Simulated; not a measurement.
**The substitutional impurity Si_P in KPF6 (R-3) at charge −1**

Wanted: the geometry of Si_P at charge −1 in KPF6 (R-3), and the states that it brings. We take a cell of 64 host atoms with 1 P taken out and 1 Si put in.

Program: an electronic-structure code. Level of theory: plane-wave PAW DFT, PBEsol; relaxation and single points of a defect supercell at fixed charge in a uniform background. Results are calculated unless marked as measured.

**1. The structure**

The cell holds 64 atoms: 8 K, 7 P, 48 F and 1 Si. Its edges and angles: a = 9.665 Å, b = 9.665 Å, c = 9.665 Å, α = 98.2°, β = 98.2°, γ = 98.2°. It derives from KPF6 (space group R-3). Nearest the centre at fractional (0.500, 0.500, 0.500): Si58 at 0.00 Å, F52 at 1.63 Å, F32 at 1.63 Å, F43 at 1.63 Å, F23 at 1.63 Å, F14 at 1.63 Å, F37 at 1.63 Å, K57 at 3.54 Å. The cell carries charge −1.

Coordinates:

```xyz
64
Lattice="7.3059 4.2181 4.7174 -7.3059 4.2181 4.7174 0.0000 -8.4361 4.7174" Properties=species:S:1:pos:R:3 pbc="T T T"
K     0.0000    0.0000    3.5380
P     0.0000    0.0000    0.0000
F    -2.4695    1.5192    3.3042
F    -0.0809   -2.8983    3.3042
F    -2.5505   -1.3791    3.7719
F     0.0809    2.8983    3.7719
F     2.4695   -1.5192    3.7719
F     2.5505    1.3791    3.3042
K     0.0000   -4.2181    5.8967
P     0.0000   -4.2181    2.3587
F    -2.4695   -2.6988    5.6629
F    -0.0809   -7.1163    5.6629
F    -2.5505   -5.5971    6.1306
F     0.0809   -1.3198    6.1306
F     2.4695   -5.7373    6.1306
F     2.5505   -2.8390    5.6629
K    -3.6529    2.1090    5.8967
P    -3.6529    2.1090    2.3587
F    -6.1225    3.6283    5.6629
F    -3.7339   -0.7893    5.6629
F    -6.2034    0.7300    6.1306
F    -3.5720    5.0073    6.1306
F    -1.1834    0.5898    6.1306
F    -1.1025    3.4881    5.6629
K    -3.6529   -2.1090    8.2554
P    -3.6529   -2.1090    4.7174
F    -6.1225   -0.5898    8.0216
F    -3.7339   -5.0073    8.0216
F    -6.2034   -3.4881    8.4893
F    -3.5720    0.7893    8.4893
F    -1.1834   -3.6283    8.4893
F    -1.1025   -0.7300    8.0216
K     3.6529    2.1090    5.8967
P     3.6529    2.1090    2.3587
F     1.1834    3.6283    5.6629
F     3.5720   -0.7893    5.6629
F     1.1025    0.7300    6.1306
F     3.7339    5.0073    6.1306
F     6.1225    0.5898    6.1306
F     6.2034    3.4881    5.6629
K     3.6529   -2.1090    8.2554
P     3.6529   -2.1090    4.7174
F     1.1834   -0.5898    8.0216
F     3.5720   -5.0073    8.0216
F     1.1025   -3.4881    8.4893
F     3.7339    0.7893    8.4893
F     6.1225   -3.6283    8.4893
F     6.2034   -0.7300    8.0216
K     0.0000    4.2181    8.2554
P     0.0000    4.2181    4.7174
F    -2.4695    5.7373    8.0216
F    -0.0809    1.3198    8.0216
F    -2.5505    2.8390    8.4893
F     0.0809    7.1163    8.4893
F     2.4695    2.6988    8.4893
F     2.5505    5.5971    8.0216
K     0.0000    0.0000   10.6141
Si    0.0000    0.0000    7.0761
F    -2.4695    1.5192   10.3803
F    -0.0809   -2.8983   10.3803
F    -2.5505   -1.3791   10.8480
F     0.0809    2.8983   10.8480
F     2.4695   -1.5192   10.8480
F     2.5505    1.3791   10.3803
```

The host's dielectric constants go in as inputs: (1.88, 1.88, 1.92) for the electrons alone, (7.64, 7.64, 5.17) with the ions, computed on the host (DFPT, PBEsol).

The cell's shortest repeat is 9.7 Å.

**2. Relaxing the atoms, PBEsol**

Each atom starts 0.03 Å or so off its site in a random direction: a symmetric start keeps its symmetry, and would miss off-centre moves and Jahn–Teller distortions. Forces are taken at one point at (¼, ¼, ¼). The cell holds 1 electron more than the neutral one, with a uniform background that keeps it neutral on the whole.

Input file qm1.relax/input.yaml:

```yaml
crystal:
  lattice:
    - [3.65294298, 2.10902761, 2.35869557]
    - [-3.65294298, 2.10902761, 2.35869557]
    - [0.0, -4.21805522, 2.35869557]
  atoms:
    - { symbol: K, position: [0.5, 0.5, 0.5] }
    - { symbol: P, position: [0.0, 0.0, 0.0] }
    - { symbol: F, position: [0.24899483, 0.92503077, 0.22684005] }
    - { symbol: F, position: [0.22684005, 0.24899483, 0.92503077] }
    - { symbol: F, position: [0.07496923, 0.77315995, 0.75100517] }
    - { symbol: F, position: [0.77315995, 0.75100517, 0.07496923] }
    - { symbol: F, position: [0.75100517, 0.07496923, 0.77315995] }
    - { symbol: F, position: [0.92503077, 0.22684005, 0.24899483] }
  supercell: [2, 2, 2]
  defects: [{ substitution: { at: 57, symbol: Si } }]
total_charge: -1
basis:
  ecutwfc: 420
  xc_grid: 2
hamiltonian:
  xc: pbesol
kpoints:
  mp_grid: { grid: [1, 1, 1], shift: [0.25, 0.25, 0.25] }
scf:
  occupations: { method: fixed }
  max_iter: 80
output:
  forces: true
  charged_corrections: { epsilon: [1.88, 1.88, 1.92], static_epsilon: [7.64, 7.64, 5.17] }
relax:
  f_tol: 0.01
  max_steps: 80
  random_displacement: { amplitude: 0.03, seed: 8060 }
checkpoint:
  write: "../qm1.relax.run"
  compress: false
  write_wavefunctions: true
  write_every: 100000
```

Command:

```sh
dft run input.yaml --threads 2 --pin off --max-ram 3768MiB --backend cpu --events-out ev --progress --plain --runs-dir out
```

Numbers of over 12 decimals in the logs are rounded to 6 here.

Output:

```text
[... repeated set-up lines and file paths are left out, and long positions are rounded to six places ...]
Engine: dft, aarch64-unknown-linux-gnu
Pseudopotentials: kind: paw
Pseudopotential: K, paw, valence charge 9, recommended cutoff 420 eV (normal), K.paw
Pseudopotential: P, paw, valence charge 5, recommended cutoff 420 eV (normal), P.paw
Pseudopotential: F, paw, valence charge 7, recommended cutoff 420 eV (normal), F.paw
Pseudopotential: Si, paw, valence charge 4, recommended cutoff 420 eV (normal), Si.paw
Functional definition: PBEsol
  exchange = pbesol_x
  correlation = pbesol_c
Crystal: 64 atoms, lattice volume = 872.245 Å³
Basis set: ecut = 420 eV, 17013 PW (Γ), exchange–correlation on 144×144×144 points (8 copies of the dense FFT grid, shifted against one another)
Bands: 288, of which v1, the nominal top of the filled ones, is band 224 counted from 1 (223 counted from 0)
Symmetry: 1 space group operations
k-points: 1
Non-local potential: K, projectors of the file, l = 0: 3, l = 1: 2, l = 2: 2
Non-local potential: P, projectors of the file, l = 0: 2, l = 1: 2, l = 2: 2
Non-local potential: F, projectors of the file, l = 0: 2, l = 1: 2, l = 2: 1
Non-local potential: Si, projectors of the file, l = 0: 2, l = 1: 2, l = 2: 2
PAW form: soft (Blöchl's): semilocal exchange-correlation on the pseudo side does not see the compensation charge
PAW frozen core: K, regenerated for the run's functional, and the local potential with it (the file was generated under x = pbe(κ = 0.804, μ = 0.219515), c = pbe(β = 0.066725))
PAW frozen core: P, regenerated for the run's functional, and the local potential with it (the file was generated under x = pbe(κ = 0.804, μ = 0.219515), c = pbe(β = 0.066725))
PAW frozen core: F, regenerated for the run's functional, and the local potential with it (the file was generated under x = pbe(κ = 0.804, μ = 0.219515), c = pbe(β = 0.066725))
PAW frozen core: Si, regenerated for the run's functional, and the local potential with it (the file was generated under x = pbe(κ = 0.804, μ = 0.219515), c = pbe(β = 0.066725))
PAW one-centre angular grid: K, 110 points (default); XC on 64 Gauss nodes
PAW one-centre angular grid: P, 110 points (default); XC on 64 Gauss nodes
PAW one-centre angular grid: F, 110 points (default); XC on 64 Gauss nodes
PAW one-centre angular grid: Si, 110 points (default); XC on 64 Gauss nodes
Initial density: superposition of atomic densities (neutral atoms scaled as one to the charged cell's electrons: chi_scale 0, normalization atom), corrected by the library's trained network
Initial wavefunctions: pseudopotential atomic-orbital guess
Functional: x = pbesol(κ = 0.804, μ = 0.123457), c = pbesol(β = 0.046)
SCF iter   1: F=—  HF=-56396.186645 eV  |F-HF|=—  |Δ(HF+E_count)|=         —  Δρ=1.75e-2  dr2=1.62e0  ethr=1.77e-3  ⟨swp⟩=6.0  Hψ=1063  notcnv=0  defer=61
preconditioner: auto → Resta (q_TF=auto, 2.442 Å⁻¹)  ε∞=2.8  [insulator: Δε(μ)=5.915 eV  Ē_g=19.944 eV  n_scr=212 (ndim 8)  ℏωp=26.6 eV  f_vac=0.188  ε∞_Penn≈2.8]
SCF iter   2: F=—  HF=-56395.663340 eV  |F-HF|=—  |Δ(HF+E_count)|=   5.23e-1  Δρ=2.43e-3  dr2=7.09e-2  ethr=3.61e-4  ⟨swp⟩=3.0  Hψ=492  notcnv=0  defer=62
SCF iter   3: F=—  HF=-56395.648665 eV  |F-HF|=—  |Δ(HF+E_count)|=   1.47e-2  Δρ=1.18e-3  dr2=2.57e-2  ethr=1.58e-5  ⟨swp⟩=3.0  Hψ=372  notcnv=0  defer=62
SCF iter   4: F=—  HF=-56395.641231 eV  |F-HF|=—  |Δ(HF+E_count)|=   7.43e-3  Δρ=4.59e-4  dr2=3.95e-3  ethr=5.75e-6  ⟨swp⟩=3.0  Hψ=401  notcnv=0  defer=62
SCF iter   5: F=—  HF=-56395.640061 eV  |F-HF|=—  |Δ(HF+E_count)|=   1.17e-3  Δρ=3.62e-4  dr2=7.64e-4  ethr=8.82e-7  ⟨swp⟩=2.0  Hψ=510  notcnv=0  defer=62
SCF iter   6: F=—  HF=-56395.641683 eV  |F-HF|=—  |Δ(HF+E_count)|=   1.62e-3  Δρ=5.34e-5  dr2=2.16e-5  ethr=1.71e-7  ⟨swp⟩=2.0  Hψ=454  notcnv=0  defer=61
SCF iter   7: F=—  HF=-56395.641698 eV  |F-HF|=—  |Δ(HF+E_count)|=   1.44e-5  Δρ=2.85e-5  dr2=4.16e-6  ethr=5.58e-10  ⟨swp⟩=6.0  Hψ=977  notcnv=0
SCF iter   8: F=-56395.641698 eV  HF=-56395.641697 eV  |F-HF|=1.59e-7  |Δ(HF+E_count)|=   2.96e-7  Δρ=7.05e-6  dr2=3.13e-7  ethr=5.58e-10  ⟨swp⟩=5.0  Hψ=857  notcnv=0
SCF 1 converged in 8 iterations: F = -56395.641698 eV  dr2 = 3.13e-7
  greatest PAW one-centre occupation: 0.986 electrons in one spin orbital (limit 2), on the K atom at site 56 (counted from 0), in its partial waves of l = 0
relax step   1: F+E_penalty+E_count = -56395.64169759 eV  Δ(F+E_penalty+E_count) = +0.000e0 eV  max|allowed force component| = 2.892e0 eV/Å  Δτ_max = 0.0000 Å  (8 SCF iters, dr2 threshold 2.50e-6 eV, accepted)
[... the SCF cycles and remarks between the steps are left out from here to the last step ...]
relax step   2: F+E_penalty+E_count = -56396.76588516 eV  Δ(F+E_penalty+E_count) = -1.124e0 eV  max|allowed force component| = 1.630e0 eV/Å  Δτ_max = 0.1965 Å  (7 SCF iters, dr2 threshold 1.00e-4 eV, accepted)
relax step   3: F+E_penalty+E_count = -56397.26748404 eV  Δ(F+E_penalty+E_count) = -5.016e-1 eV  max|allowed force component| = 5.945e-1 eV/Å  Δτ_max = 0.1166 Å  (6 SCF iters, dr2 threshold 1.00e-4 eV, accepted)
relax step   4: F+E_penalty+E_count = -56397.31582232 eV  Δ(F+E_penalty+E_count) = -4.834e-2 eV  max|allowed force component| = 4.269e-2 eV/Å  Δτ_max = 0.0598 Å  (5 SCF iters, dr2 threshold 4.70e-5 eV, accepted)
relax step   5: F+E_penalty+E_count = -56397.31582869 eV  Δ(F+E_penalty+E_count) = -6.361e-6 eV  max|allowed force component| = 4.110e-2 eV/Å  Δτ_max = 0.0000 Å  (5 SCF iters, accepted)
relax step   6: F+E_penalty+E_count = -56397.31711442 eV  Δ(F+E_penalty+E_count) = -1.286e-3 eV  max|allowed force component| = 1.506e-2 eV/Å  Δτ_max = 0.0336 Å  (7 SCF iters, dr2 threshold 1.06e-7 eV, accepted)
SCF iter   1: F=—  HF=-56397.318623 eV  |F-HF|=—  |Δ(HF+E_count)|=         —  Δρ=1.26e-3  dr2=8.20e-3  ethr=2.91e-5  ⟨swp⟩=5.0  Hψ=562  notcnv=0  defer=61
SCF iter   2: F=—  HF=-56397.316386 eV  |F-HF|=—  |Δ(HF+E_count)|=   2.24e-3  Δρ=5.72e-4  dr2=1.35e-3  ethr=1.83e-6  ⟨swp⟩=2.0  Hψ=323  notcnv=0  defer=61
SCF iter   3: F=—  HF=-56397.316049 eV  |F-HF|=—  |Δ(HF+E_count)|=   3.36e-4  Δρ=1.18e-4  dr2=7.43e-5  ethr=3.02e-7  ⟨swp⟩=2.0  Hψ=393  notcnv=0  defer=61
SCF iter   4: F=—  HF=-56397.317908 eV  |F-HF|=—  |Δ(HF+E_count)|=   1.86e-3  Δρ=6.58e-5  dr2=2.22e-5  ethr=1.66e-8  ⟨swp⟩=2.0  Hψ=455  notcnv=0  defer=61
SCF iter   5: F=—  HF=-56397.317903 eV  |F-HF|=—  |Δ(HF+E_count)|=   4.68e-6  Δρ=1.58e-5  dr2=1.29e-6  ethr=4.96e-9  ⟨swp⟩=2.0  Hψ=437  notcnv=0  defer=61
SCF iter   6: F=-56397.317904 eV  HF=-56397.317904 eV  |F-HF|=4.14e-9  |Δ(HF+E_count)|=   1.10e-6  Δρ=4.08e-6  dr2=9.62e-8  ethr=2.23e-11  ⟨swp⟩=3.0  Hψ=1128  notcnv=0
SCF 7 converged in 6 iterations: F = -56397.317904 eV  dr2 = 9.62e-8
relax step   7: F+E_penalty+E_count = -56397.31790439 eV  Δ(F+E_penalty+E_count) = -7.900e-4 eV  max|allowed force component| = 1.324e-3 eV/Å  Δτ_max = 0.0122 Å  (6 SCF iters, accepted)
NSCF: frozen V_eff on 1 k-points
the band table was solved once a step of the walk had ended and its energy, with any forces and stress, was formed, with the checks that follow a solve (1347 applications of the Hamiltonian). They found nothing against the state; [...]
SCF converged after 6 iterations
Free energy (F): -56397.317904 eV
Harris-Foulkes:  -56397.317904 eV  (|F-HF|=4.14e-9)
Internal energy: -56397.317904 eV  (E = F + TS)
E sigma→0 (E₀):  -56397.317904 eV
Fermi energy:    1.415351 eV
--- Per-component energies (eV) ---
  E_band       = -3451.518562
  E_kinetic    = 12595.094907
  E_local      = -37869.050133  (includes V_loc(G=0)·N_el)
  E_nonlocal   = 3866.668282
  E_hartree    = 14050.306763
  E_xc         = -5351.255842
  E_vxc        = -6685.326214  (∫ρ·V_xc dr)
  E_paw        = -19773.424679  (= ΣΔE_a)
  E_vpaw       = -3459.637245  (= ΣTr[D̂ρ^β])
  E_aug_tail   = 0.099132  (compensation charges beyond the density's cutoff)
  E_ewald      = -23919.010896
  E_core_change = 3.254561  (= ΣΔE_core)
  E_smearing   = -0.000000  (= −TS)
  E_closure    = -0.000000  (closes the sum)
  E_deformation_potential = -10.867224  (in the stress; not in F)
  Σ components = -56397.317904   (vs F -56397.317904, Δ=0.00e0)
--- Forces (eV/Å), atoms counted from 1 ---
  atom   1  K      0.00025619     0.00017642     0.00047639
  atom   2  P     -0.00032365    -0.00022109     0.00022643
  [... 11 atoms left out ...]
  atom  14  F     -0.00038325    -0.00047149     0.00108535
  [... 8 atoms left out ...]
  atom  23  F     -0.00059455     0.00046809     0.00076541
  [... 8 atoms left out ...]
  atom  32  F     -0.00096734    -0.00030046    -0.00094328
  [... 4 atoms left out ...]
  atom  37  F      0.00050728     0.00036645     0.00071387
  [... 5 atoms left out ...]
  atom  43  F      0.00025437    -0.00046904    -0.00071513
  [... 8 atoms left out ...]
  atom  52  F     -0.00016075     0.00063766    -0.00070800
  [... 2 atoms left out ...]
  atom  55  F     -0.00113965    -0.00038699     0.00041914
  [... 1 atom left out ...]
  atom  57  K      0.00013993    -0.00006292    -0.00054282
  atom  58  Si     0.00024955     0.00017161     0.00017713
  [... 6 atoms left out ...]
  max |Σ_I F_I| component: 1.55e-5 eV/Å
--- Charged-cell corrections in eV (Makov–Payne, q = -1.000 e, ε = [7.640, 7.640, 5.170]) ---
  F (periodic)     = -56397.317904  (uncorrected; the corrections below are reported, never added to it)
  E_corr1          = +0.318792  (monopole, q²α_M/2ε̄L, of the cell on which ε is isotropic)
  F Makov-Payne    = -56396.999113  (F + E_corr1; no measured alignment; for a localised charge, not one spread in a band: unchecked)
  no potential alignment in this run, which stands beside a crystal: run the host's input off dft write-host-input, and read the two finished runs by dft place-levels (neither reads a slab, a wire or a sheet, whose cell leaves a vacuum)
--- Band table (eV) ---
  k-point 0: bands = ["-25.1448", "-25.1435", "-25.1434", "-25.1382", [... 280 left out ...] "13.5003", "13.6635", "13.6637", "13.6964"]
--- Relaxed structure (7 steps of the walk, 7 accepted, 0 SCFs on fresh bases) ---
  F+E_penalty+E_count = -56397.31790439 eV   max|allowed force component| = 1.324e-3 eV/Å
  atoms:
    - { symbol: K, position: [0.262584, 0.262374, 0.262138] }
    - { symbol: P, position: [0.000225, 0.000331, -0.000961] }
    [... 11 atoms left out ...]
    - { symbol: F, position: [0.380424, 0.369270, 0.538457] }
    [... 8 atoms left out ...]
    - { symbol: F, position: [0.369615, 0.538452, 0.380088] }
    [... 8 atoms left out ...]
    - { symbol: F, position: [0.461474, 0.619455, 0.630250] }
    [... 4 atoms left out ...]
    - { symbol: F, position: [0.538766, 0.380039, 0.369255] }
    [... 5 atoms left out ...]
    - { symbol: F, position: [0.630618, 0.461053, 0.619419] }
    [... 8 atoms left out ...]
    - { symbol: F, position: [0.619800, 0.630206, 0.461015] }
    [... 2 atoms left out ...]
    - { symbol: F, position: [0.876550, 0.536552, 0.385051] }
    [... 1 atom left out ...]
    - { symbol: K, position: [0.737655, 0.737388, 0.737103] }
    - { symbol: Si, position: [0.500114, 0.499742, 0.499756] }
    [... 6 atoms left out ...]
```

It took 2.5 min on 2 threads of Arm Neoverse V2, shared host; peak memory 1.6 GiB.

The steps of the relaxation:

```csv
step,energy less that of the first step (eV),largest force component (eV/Å)
1,0.0000,2.8916
2,-1.1242,1.6303
3,-1.6258,0.5945
4,-1.6741,0.0427
5,-1.6741,0.0411
6,-1.6754,0.0151
7,-1.6762,0.0013
```

The atoms that moved most (Å, from the sites as typed, ahead of the random displacement, the mean shift of all atoms taken out):

```csv
atom,dx,dy,dz,length
K17,0.174,-0.116,-0.003,0.210
K49,-0.011,-0.209,0.002,0.209
K25,0.186,0.093,0.005,0.208
K33,-0.185,-0.095,-0.003,0.208
K9,0.013,0.205,-0.006,0.206
K41,-0.173,0.111,0.005,0.206
K57,0.001,0.000,-0.177,0.177
K1,0.000,-0.001,0.177,0.177
```

The largest force component ends at 0.0013 eV/Å, within the tolerance of 0.01 eV/Å. The energy fell by 1.68 eV, counted from the randomly displaced start.

Neighbours of Si58 at the end:

```csv
atom,distance (Å)
F14,1.706
F43,1.706
F32,1.706
F37,1.706
F23,1.706
F52,1.706
K1,3.361
K57,3.361
```

[end of part 1 of 2]

[Logs are printed without paths, hosts, clocks, repeated set-up lines and the standing remarks that a program may print on its own settings, such as how far it seeks lower states.]

[Hosts, paths, dates, database ids (printed as entryN), source tags and the programs' standing remarks are cut or masked in the printed files.]

[A defect's name tells the site on which it was built; relaxed atoms can leave that site.]

[For some hosts the program warned that the k-mesh of the response run may be too coarse for force constants and the static dielectric constant; such warnings are not shown here.]
